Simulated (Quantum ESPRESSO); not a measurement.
# MnCoO3: which magnetic order is lowest

Wanted: the moments of MnCoO3 and the energy of each order that was tried.

Program: Quantum ESPRESSO 7.5. Level of theory: PBEsol; plane waves with GBRV 1.5 PBEsol potentials, no spin-orbit coupling. Results are calculated unless marked as measured.

**1. The structure**

The structure is trigonal, space group R-3 (No. 148). The conventional cell has a = 4.926 Å, b = 4.926 Å, c = 13.734 Å, α = 90.00°, β = 90.00°, γ = 120.00°. Mn has 6 O at 1.90 to 1.93 Å nearest. Nearest to Co lie 6 O at 1.99 to 2.17 Å. Nearest to O lie 2 Mn at 1.90 to 1.93 Å and 2 Co at 1.99 to 2.17 Å. Farther neighbours and most contacts between anions are not listed.

The cell comes from Materials Project 2023-11-01, a database of computed structures, and need not be the stable phase.

**2. Run 1 (ferro ++++)**

The signs are those of the starting moments on the seeded atoms, the atoms that are given a moment.

pw.in

```
&CONTROL
  calculation = 'scf'
  prefix = 'pwscf'
  outdir = './tmp'
  pseudo_dir = './pseudo'
  disk_io = 'nowf'
/
&SYSTEM
  ibrav = 0
  nat = 10
  ntyp = 3
  ecutwfc = 40
  ecutrho = 280
  nbnd = 72
  occupations = 'smearing'
  smearing = 'fd'
  degauss = 0.00367493
  nspin = 2
  starting_magnetization(1) = 0.3
  starting_magnetization(2) = 0.1765
  starting_magnetization(3) = 0
/
&ELECTRONS
  conv_thr = 2d-08
  electron_maxstep = 150
  mixing_beta = 0.3
/
ATOMIC_SPECIES
Mn     54.9380 mn_pbesol_v1.5.uspp.F.UPF
Co     58.9332 co_pbesol_v1.2.uspp.F.UPF
O      15.9990 o_pbesol_v1.2.uspp.F.UPF
CELL_PARAMETERS angstrom
   2.4629624496    1.4219920333    4.5779517513
  -2.4629624496    1.4219920333    4.5779517513
   0.0000000000   -2.8439840666    4.5779517513
ATOMIC_POSITIONS crystal
Mn      0.1579004700    0.1579004700    0.1579004700
Mn      0.8420995300    0.8420995300    0.8420995300
Co      0.3575765300    0.3575765300    0.3575765300
Co      0.6424234700    0.6424234700    0.6424234700
O       0.9468011200    0.5611167400    0.2256569800
O       0.2256569800    0.9468011200    0.5611167400
O       0.5611167400    0.2256569800    0.9468011200
O       0.0531988800    0.4388832600    0.7743430200
O       0.4388832600    0.7743430200    0.0531988800
O       0.7743430200    0.0531988800    0.4388832600
K_POINTS automatic
6 6 6 0 0 0
```

Launch:

```sh
OMP_NUM_THREADS=1 mpirun -n 4 pw.x -nk 4 -in pw.in > pw.out
```

Output:

```text
Program PWSCF v.7.5 starts

     Message from routine setup:
     using ibrav=0 with symmetry is DISCOURAGED, use correct ibrav instead

     K-points division:     npool     =       4
     Subspace diagonalization in iterative solution of the eigenvalue problem:

     G-vector sticks info
     --------------------
     sticks:   dense  smooth     PW     G-vecs:    dense   smooth      PW
     Sum        1885    1083    331                51401    22277    3769

     Using Slab Decomposition

     bravais-lattice index     =            0
     lattice parameter (alat)  =      10.1845  a.u.
     unit-cell volume          =     649.1933 (a.u.)^3
     number of atoms/cell      =           10
     number of atomic types    =            3
     number of electrons       =       100.00
     number of Kohn-Sham states=           72
     kinetic-energy cutoff     =      40.0000  Ry
     charge density cutoff     =     280.0000  Ry
     scf convergence threshold =      2.0E-08
     mixing beta               =       0.3000
     number of iterations used =            8  plain     mixing
     Exchange-correlation= SLA  PW   PSX  PSC
                           (   1   4  10   8   0   0   0)

     celldm(1)=  10.184535  celldm(2)=   0.000000  celldm(3)=   0.000000
     celldm(4)=   0.000000  celldm(5)=   0.000000  celldm(6)=   0.000000

     crystal axes: (cart. coord. in units of alat)
               a(1) = (   0.456999   0.263849   0.849433 )
               a(2) = (  -0.456999   0.263849   0.849433 )
               a(3) = (   0.000000  -0.527697   0.849433 )

     reciprocal axes: (cart. coord. in units 2 pi/alat)
               b(1) = (  1.094094  0.631675  0.392419 )
               b(2) = ( -1.094094  0.631675  0.392419 )
               b(3) = (  0.000000 -1.263351  0.392419 )

     PseudoPot. # 1 for Mn read from file:
     mn_pbesol_v1.5.uspp.F.UPF
     Pseudo is Ultrasoft + core correction, Zval = 15.0
     Generated by new atomic code, or converted to UPF format
     Using radial grid of  859 points,  6 beta functions with:
                l(1) =   0
                l(2) =   0
                l(3) =   1
                l(4) =   1
                l(5) =   2
                l(6) =   2
     Q(r) pseudized with  8 coefficients,  rinner =    0.950   0.950   0.950
                                                       0.950   0.950

     PseudoPot. # 2 for Co read from file:
     co_pbesol_v1.2.uspp.F.UPF
     Pseudo is Ultrasoft + core correction, Zval = 17.0
     Generated by new atomic code, or converted to UPF format
     Using radial grid of  863 points,  6 beta functions with:
                l(1) =   0
                l(2) =   0
                l(3) =   1
                l(4) =   1
                l(5) =   2
                l(6) =   2
     Q(r) pseudized with  8 coefficients,  rinner =    1.200   1.200   1.200
                                                       1.200   1.200

     PseudoPot. # 3 for O  read from file:
     o_pbesol_v1.2.uspp.F.UPF
     Pseudo is Ultrasoft + core correction, Zval =  6.0
     Generated by new atomic code, or converted to UPF format
     Using radial grid of  737 points,  5 beta functions with:
                l(1) =   0
                l(2) =   0
                l(3) =   1
                l(4) =   1
                l(5) =   2
     Q(r) pseudized with  8 coefficients,  rinner =    0.900   0.900   0.900
                                                       0.900   0.900

     atomic species   valence    mass     pseudopotential
     Mn               15.00    54.93800     Mn( 1.00)
     Co               17.00    58.93320     Co( 1.00)
     O                 6.00    15.99900     O ( 1.00)

     Starting magnetic structure
     atomic species   magnetization
     Mn              0.300
     Co              0.176
     O               0.000

      6 Sym. Ops., with inversion, found

   Cartesian axes

     site n.     atom                  positions (alat units)
         1        Mn     tau(   1) = (   0.0000000  -0.0000000   0.4023774  )
         2        Mn     tau(   2) = (  -0.0000000   0.0000000   2.1459202  )
         3        Co     tau(   3) = (  -0.0000000   0.0000000   0.9112114  )
         4        Co     tau(   4) = (  -0.0000000   0.0000000   1.6370862  )
         5        O      tau(   5) = (   0.1762575   0.2787835   1.4725548  )
         6        O      tau(   6) = (  -0.3295623   0.0132517   1.4725548  )
         7        O      tau(   7) = (   0.1533049  -0.2920352   1.4725548  )
         8        O      tau(   8) = (  -0.1762575  -0.2787835   1.0757427  )
         9        O      tau(   9) = (  -0.1533049   0.2920352   1.0757427  )
        10        O      tau(  10) = (   0.3295623  -0.0132517   1.0757427  )

     number of k points=    40  Fermi-Dirac smearing, width (Ry)=  0.0037
                       cart. coord. in units 2pi/alat
        k(    1) = (   0.0000000   0.0000000   0.0000000), wk =   0.0046296
        k(    2) = (   0.0000000  -0.2105584   0.0654031), wk =   0.0277778
        k(    3) = (   0.0000000  -0.4211169   0.1308063), wk =   0.0277778
        k(    4) = (  -0.0000000   0.6316753  -0.1962094), wk =   0.0138889
        k(    5) = (  -0.1823490  -0.1052792   0.1308063), wk =   0.0277778
        [... 35 further k-points ...]

     Dense  grid:    51401 G-vectors     FFT dimensions: (  60,  60,  60)

     Smooth grid:    22277 G-vectors     FFT dimensions: (  45,  45,  45)

     Check: negative core charge=   -0.000042
     Generating pointlists ...
     new r_m :   0.1453 (alat units)  1.4795 (a.u.) for type    1
     new r_m :   0.1520 (alat units)  1.5485 (a.u.) for type    2
     new r_m :   0.1453 (alat units)  1.4795 (a.u.) for type    3

     Initial potential from superposition of free atoms

     starting charge      96.9998, renormalised to     100.0000
     Starting wfcs are   76 randomized atomic wfcs

     Self-consistent Calculation

     iteration #  1     ecut=    40.00 Ry     beta= 0.30
     Davidson diagonalization with overlap
     ethr =  1.00E-02,  avg # of iterations =  4.3

     total energy              =   -1209.41643941 Ry
     estimated scf accuracy    <      10.82766512 Ry

     total magnetization       =    13.02 Bohr mag/cell
     absolute magnetization    =    13.06 Bohr mag/cell

     iteration #  2     ecut=    40.00 Ry     beta= 0.30
     Davidson diagonalization with overlap
     ethr =  1.00E-02,  avg # of iterations =  2.0

     total energy              =   -1210.86561219 Ry
     estimated scf accuracy    <       6.76583002 Ry

     total magnetization       =     7.75 Bohr mag/cell
     absolute magnetization    =     8.25 Bohr mag/cell

     iteration #  3     ecut=    40.00 Ry     beta= 0.30
     Davidson diagonalization with overlap
     ethr =  6.77E-03,  avg # of iterations =  1.1

     total energy              =   -1211.06433688 Ry
     estimated scf accuracy    <      25.39713689 Ry

     total magnetization       =    10.37 Bohr mag/cell
     absolute magnetization    =    10.48 Bohr mag/cell

     [... further iterations left out ...]

     iteration # 13     ecut=    40.00 Ry     beta= 0.30
     Davidson diagonalization with overlap
     ethr =  2.39E-09,  avg # of iterations =  1.9

     total energy              =   -1212.16326928 Ry
     estimated scf accuracy    <       0.00000209 Ry

     total magnetization       =    11.99 Bohr mag/cell
     absolute magnetization    =    12.06 Bohr mag/cell

     iteration # 14     ecut=    40.00 Ry     beta= 0.30
     Davidson diagonalization with overlap
     ethr =  2.09E-09,  avg # of iterations =  1.2

     total energy              =   -1212.16326967 Ry
     estimated scf accuracy    <       0.00000009 Ry

     total magnetization       =    11.99 Bohr mag/cell
     absolute magnetization    =    12.06 Bohr mag/cell

     iteration # 15     ecut=    40.00 Ry     beta= 0.30
     Davidson diagonalization with overlap
     ethr =  8.58E-11,  avg # of iterations =  2.0

     total energy              =   -1212.16326979 Ry
     estimated scf accuracy    <       0.00000003 Ry

     total magnetization       =    11.99 Bohr mag/cell
     absolute magnetization    =    12.06 Bohr mag/cell

     iteration # 16     ecut=    40.00 Ry     beta= 0.30
     Davidson diagonalization with overlap
     ethr =  3.02E-11,  avg # of iterations =  2.0

     Magnetic moment per site  (integrated on atomic sphere of radius R)
     atom   1 (R=0.145)  charge= 11.7365  magn=  2.4457
     atom   2 (R=0.145)  charge= 11.7365  magn=  2.4457
     atom   3 (R=0.152)  charge= 14.2443  magn=  2.4896
     atom   4 (R=0.152)  charge= 14.2443  magn=  2.4896
     atom   5 (R=0.145)  charge=  5.2298  magn=  0.1572
     atom   6 (R=0.145)  charge=  5.2298  magn=  0.1572
     atom   7 (R=0.145)  charge=  5.2298  magn=  0.1572
     atom   8 (R=0.145)  charge=  5.2298  magn=  0.1572
     atom   9 (R=0.145)  charge=  5.2298  magn=  0.1572
     atom  10 (R=0.145)  charge=  5.2298  magn=  0.1572

     End of self-consistent calculation

     [... lines left out ...]
     the Fermi energy is    11.8243 ev

!    total energy              =   -1212.16326989 Ry
     estimated scf accuracy    <          8.3E-09 Ry
     smearing contrib. (-TS)   =      -0.00421132 Ry
     internal energy E=F+TS    =   -1212.15905857 Ry

     The total energy is F=E-TS. E is the sum of the following terms:
     one-electron contribution =    -666.33625429 Ry
     hartree contribution      =     384.95648873 Ry
     xc contribution           =    -160.32881629 Ry
     ewald contribution        =    -770.45047673 Ry

     total magnetization       =    11.99 Bohr mag/cell
     absolute magnetization    =    12.06 Bohr mag/cell

     convergence has been achieved in  16 iterations

=------------------------------------------------------------------------------=
   JOB DONE.
=------------------------------------------------------------------------------=
```

Run time: 2.1 min. Hardware: 4 MPI ranks of Intel Xeon Platinum 8375C at 2.90GHz (Ice Lake), shared host; peak memory 0.83 GiB.

Spin moment in the atom's sphere by atom:

```
atom  spin moment in the atom's sphere (μB)
 Mn1                                   2.45
 Mn2                                   2.45
 Co3                                   2.49
 Co4                                   2.49
  O5                                   0.16
  O6                                   0.16
  O7                                   0.16
  O8                                   0.16
  O9                                   0.16
 O10                                   0.16
```

Read from the output:

```yaml
smearing_term_ts: 0.05730 eV
magnetization: 11.99 μB
absolute_magnetization: 12.06 μB
final_state: ferromagnetic
```

(Part 1 of 2 ends here.)

[Logs and program files are shortened in this print: banners, set-up blocks, solver, clock and traceback lines can be left out without a mark of their own.]

[Logs are printed without paths, hosts, clocks, repeated set-up lines and the standing remarks that a program may print on its own settings, such as how far it seeks lower states.]

[Hosts, paths, dates, database ids (printed as entryN), source tags and the programs' standing remarks are cut or masked in the printed files.]

[Where a cell is said to come from a database of computed structures, the database is the Materials Project.]
